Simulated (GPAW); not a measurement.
# Quasiparticle gap of Si3NiP4 (I-42m) in GPAW, part 2 of 2

Aim: the G0W0 gap of Si3NiP4 (I-42m) on LDA, step by step.

GPAW 26.7.0; LDA and many-body steps on it, plane waves. Known limits of the many-body steps: not at the basis limit; no spin polarisation; d states lean on the start.

So far. Step 3 (Bands along the symmetry lines): The gap is 0.289 eV, as in the run before at this level. Step 4 (Empty states on the mesh, 4×4×4 mesh, 233 bands): On this mesh the gap is 0.289 eV.

## Step 5: Screening and self-energy, 4×4×4 mesh, 223 bands, screening to 80 eV

G0W0 replaces the xc potential by the self-energy, built once from these orbitals. Only a window of levels is corrected, while the sums run over the empty bands that the input names.

This step: G0W0 on LDA, plane waves, PAW.

Input file run.py:

```python
import json
import numpy as np
from gpaw.mpi import world
from gpaw.response.g0w0 import G0W0

gw = G0W0('full.gpw',
    filename='gw',
    kpts=[0, 12],
    bands=(22, 26),
    ecut=80,
    nbands=223,
    integrate_gamma='WS',
    ppa=True)
gw.calculate()
res = {mode: {k: v for k, v in r.items() if k != 'sigma_eskwn'}
       for mode, r in gw.all_results.items()}

if world.rank == 0:
    with open('result.json', 'w') as f:
        json.dump(res, f, default=lambda x: x.tolist())
```

The run is started by

```bash
$ mpirun -n 4 gpaw python run.py
```

Numbers of over 12 decimals in the logs are rounded to 6 here.

Output:

```text
Using integrator: PointIntegrator
FrequencyGridDescriptor(from 0.000+0.000j to 0.000+27.211j eV, 2 points)
Nonperiodic BCs:  [False False False]
Using integrator: PointIntegrator
FrequencyGridDescriptor(from 0.000+0.000j to 0.000+27.211j eV, 2 points)
Nonperiodic BCs:  [False False False]
  ___  _ _ _
 |   || | | |
 | | || | | |
 |__ ||_____|
 |___|

BZ k-points: Symmetries present (total): 8

  [... matrices ...]
64 k-points: 4 x 4 x 4 Monkhorst-Pack grid + [1/8,1/8,1/8]
13 k-points in the irreducible part of the Brillouin zone
       k-points in crystal coordinates                weights
   0:     0.00000000    0.00000000    0.00000000          1/64
   1:     0.25000000   -0.25000000    0.00000000          4/64
   2:     0.25000000   -0.25000000    0.25000000          4/64
   3:     0.25000000    0.00000000    0.00000000          8/64
   4:     0.25000000    0.25000000   -0.25000000          2/64
   5:     0.25000000    0.25000000    0.25000000          2/64
   6:     0.50000000    0.00000000    0.25000000          8/64
   7:     0.50000000    0.00000000    0.50000000          4/64
   8:     0.50000000    0.25000000    0.25000000         16/64
   9:     0.50000000    0.25000000    0.50000000          8/64
          ...
  12:     0.50000000    0.50000000    0.50000000          1/64

Distributing spins, k-points and bands (1 x 2 x 4) over 4 processes
Number of blocks: 1

Quasi particle states:
k-points (IBZ indices): [0, 12]
Band range: (22, 26)
  [... matrices ...]
Computational parameters:
Plane wave cut-off: 80 eV
Number of bands: 223
Coulomb cutoff: None
Broadening: 0.1 eV

fxc modes: GW
Kernel: RPA
Using Godby-Needs plasmon-pole approximation:
  Fitting energy: i*E0, E0 = 1.000 Hartree
Summing all q:

Calculating screened Coulomb potential
No Coulomb truncation
FrequencyGridDescriptor(from 0.000+0.000j to 0.000+27.211j eV, 2 points)
Removing empty qpoint cache files...

Calculating chi0 body with:
    Ground state adapter containing:
    Number of spins: 1
    Number of kpoints: 64
    Number of irreducible kpoints: 13
    Number of completely occupied states: 24
    Number of partially occupied states: 24
    Occupied states memory: 17.0859375 M / cpu

    Linear response parametrization:
    q_c: [0.0, 0.0, 0.0]
    Number of frequency points: 2
    Planewave cutoff: 80.0
    Number of bands: 223
    Number of planewaves: 235
    Broadening (eta): 1e-06
    comm.size: 4
    kncomm.size: 4
    blockcomm.size: 1

    Memory estimate of potentially large arrays:
        chi0_wGG: 1.685333 M / cpu
Integrating chi0 body.

Symmetries of q_c:
    Direct symmetries (Uq -> q): 8
    Indirect symmetries (TUq -> q): 8
In total 16 allowed symmetries.

  [... matrices ...]
13 groups of equivalent kpoints. 79.6875% reduction.

Integral kind: response function
Integrating chi0 head and wings.

Symmetries of q_c:
    Direct symmetries (Uq -> q): 8
    Indirect symmetries (TUq -> q): 8
In total 16 allowed symmetries.

  [... matrices ...]
13 groups of equivalent kpoints. 79.6875% reduction.

Integral kind: response function wings

Calculating chi0 body with:
    Ground state adapter containing:
    Number of spins: 1
    Number of kpoints: 64
    Number of irreducible kpoints: 13
    Number of completely occupied states: 24
    Number of partially occupied states: 24
    Occupied states memory: 17.0859375 M / cpu

    Linear response parametrization:
[... the further q-points ...]

Results:
f:      Occupation numbers
eps:     KS-eigenvalues [eV]
vxc:     KS vxc [eV]
exx:     Exact exchange [eV]
sigma:   Self-energies [eV]
dsigma:  Self-energy derivatives
Z:       Renormalization factors
qp:      QP-energies [eV]

k-point 0 (0): (0.000, 0.000, 0.000)                GW
band       f     eps     vxc     exx   sigma  dsigma       Z      qp
                                                                   GW
  22   1.000   6.903 -21.320 -23.478   2.608  -0.336   0.749   7.239
  23   1.000   6.903 -21.320 -23.478   2.608  -0.336   0.749   7.239
  24   0.000   7.414 -20.624 -18.630  -1.206  -0.327   0.754   8.008
  25   0.000   7.590 -16.295 -12.640  -2.919  -0.295   0.772   8.158

k-point 1 (12): (0.500, 0.500, 0.500)                GW
band       f     eps     vxc     exx   sigma  dsigma       Z      qp
                                                                   GW
  22   1.000   5.862 -18.454 -20.893   2.718  -0.337   0.748   6.071
  23   1.000   5.960 -26.634 -30.571   4.681  -0.400   0.714   6.492
  24   0.000   7.192 -13.189  -9.213  -3.420  -0.280   0.781   7.626
  25   0.000   7.301 -18.530 -15.772  -2.005  -0.315   0.760   7.874
```

Elapsed: 6.4 min, on 4 MPI ranks of Arm Neoverse V2, shared host; peak memory 2.9 GiB; 26 min of CPU time.

Numbers from this step:

* G0W0 gap on the points computed: 0.3869 eV
* least direct G0W0 gap on the computed points: 0.7685 eV
* Z at the valence top: 0.7486
* Z at the conduction bottom: 0.7812
* starting gap on the mesh: 0.2889 eV
* k of the valence top: 0, 0, 0
* k of the conduction bottom: 0.5, 0.5, 0.5

The gap on the mesh goes from 0.29 eV to 0.39 eV, a correction of +0.10 eV.

Limits: finite bands, cutoff and mesh; no spin polarisation; d states lean on the start. v1 is the top filled band, c1 the lowest empty one. The levels before and after the correction (eV, zero at the valence-band top of each column):

|  | conduction bottom | valence top |
| --- | --- | --- |
| Kohn-Sham | 0.29 | 0.00 |
| G0W0 | 0.39 | 0.00 |

|  | level | energy (eV) |
| --- | --- | --- |
| Kohn-Sham | Γ v2-v1 | 0.000 |
| Kohn-Sham | Γ c1 | 0.511 |
| Kohn-Sham | Γ c2 | 0.687 |
| Kohn-Sham | (0.5 0.5 0.5) v2 | -1.041 |
| Kohn-Sham | (0.5 0.5 0.5) v1 | -0.943 |
| Kohn-Sham | (0.5 0.5 0.5) c1 | 0.289 |
| Kohn-Sham | (0.5 0.5 0.5) c2 | 0.398 |
| G0W0 | Γ v2-v1 | 0.000 |
| G0W0 | Γ c1 | 0.768 |
| G0W0 | Γ c2 | 0.919 |
| G0W0 | (0.5 0.5 0.5) v2 | -1.168 |
| G0W0 | (0.5 0.5 0.5) v1 | -0.747 |
| G0W0 | (0.5 0.5 0.5) c1 | 0.387 |
| G0W0 | (0.5 0.5 0.5) c2 | 0.635 |

## Step 6: Where the time went

Times are wall times on 4 MPI ranks of Arm Neoverse V2, shared host, good to a factor of about two.

| step | time | share | memory (GiB) |
| --- | --- | --- | --- |
| ground state | 39 s | 6 % | 1.0 |
| bands along the symmetry lines | 81 s | 11 % | 1.3 |
| empty states on the mesh | 3.4 min | 29 % | 1.5 |
| screening and self-energy | 6.4 min | 54 % | 2.9 |

## Step 7: What came out

```json
{"LDA gap": "0.29 eV, indirect", "G0W0 gap on the mesh": "0.39 eV", "GW settings": "4×4×4 mesh, 223 bands, screening to 80 eV, Godby-Needs plasmon pole", "known limits": "not at the basis limit; no spin polarisation; d states lean on the start"}
```

**Reading.** G0W0 moves the gap on the mesh from 0.29 eV to 0.39 eV (+0.10 eV), with Z of 0.75 and 0.78 at the edges. Only 2 of the mesh's irreducible points were corrected, so a valley elsewhere could overtake. The dearest step here is «screening and self-energy». Bands and cutoff are finite, so the gap is not at the basis limit. The miss can reach some tenths of an eV and take either sign; the mesh is an error of its own. These stock PAW sets were not made for GW. In the G0W0 run levels were corrected at 2 k points alone, so a gap called «on the mesh» is the least over those, and an edge elsewhere would be missed. The runs have no spin polarisation. For a closed low-spin shell that is the natural state; where a d or f shell is open it is a constraint, and the gap is then not the crystal's own. With d states at the gap, one-shot GW leans hard on its start.

[Paths, hosts, dates, memory and timing lines, banners, echoed tables and standing remarks are left out of the program output.]

[Logs are printed without paths, hosts, clocks, repeated set-up lines and the standing remarks that a program may print on its own settings, such as how far it seeks lower states.]

[Runs of the session that timed out or met a known fault of the program may be left out.]

[Hosts, paths, dates, database ids (printed as entryN), source tags and the programs' standing remarks are cut or masked in the printed files.]
